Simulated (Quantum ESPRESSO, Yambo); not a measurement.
Two runs on LiF (Griceite).

```cif
data_structure
_symmetry_space_group_name_H-M 'P 1'
_symmetry_Int_Tables_number 1
_cell_length_a 2.8482
_cell_length_b 2.8482
_cell_length_c 2.8482
_cell_angle_alpha 60.000
_cell_angle_beta 60.000
_cell_angle_gamma 60.000
_cell_volume 16.34
loop_
_atom_site_label
_atom_site_type_symbol
_atom_site_fract_x
_atom_site_fract_y
_atom_site_fract_z
_atom_site_occupancy
Li1 Li 0.00000 0.00000 0.00000 1
F2 F 0.50000 0.50000 0.50000 1
```

The cell and positions come from the Crystallography Open Database and are kept as given unless a step says otherwise.

The first (Yambo, G0W0 on PBE, norm-conserving files, 6×6×6 mesh, 73 bands, screening to 210.9 eV, Godby-Needs plasmon pole) moved the gap on the mesh from 9.11 eV to 13.31 eV.

Q: What gap does the second give (Yambo, evGW on PBE, norm-conserving files, 6×6×6 mesh, 73 bands, screening to 210.9 eV, Godby-Needs plasmon pole, carried to self-consistency)?

14.86 eV, that is +1.55 eV from the first. Updating W too weakens the screening and widens the gap further.

Measured cost of this study's runs, whether or not they are used above (PBE, LiF, 2 atoms, cutoff 72 Ry), all on 4 MPI ranks of Arm Neoverse V1, shared host:

| program | run | k-mesh | bands | screening cutoff | frequencies | runs | wall time |
| --- | --- | --- | --- | --- | --- | --- | --- |
| Quantum ESPRESSO's pw.x | SCF | 8×8×8 | – | – | – | 1 | 2.1 s |
| Quantum ESPRESSO's pw.x | states at fixed density | 6×6×6 | 73 | – | – | 1 | 2.6 s |

Each time is that of one step. Some steps read the files of earlier runs, which need not all be listed here.

[Paths, hosts, dates, memory and timing lines, banners, echoed tables and standing remarks are left out of the program output.]

[Logs are printed without paths, hosts, clocks, repeated set-up lines and the standing remarks that a program may print on its own settings, such as how far it seeks lower states.]

[Runs of the session that timed out or met a known fault of the program may be left out.]

[Hosts, paths, dates, database ids (printed as entryN), source tags and the programs' standing remarks are cut or masked in the printed files.]

[This study's Quantum ESPRESSO runs used version 7.5.]
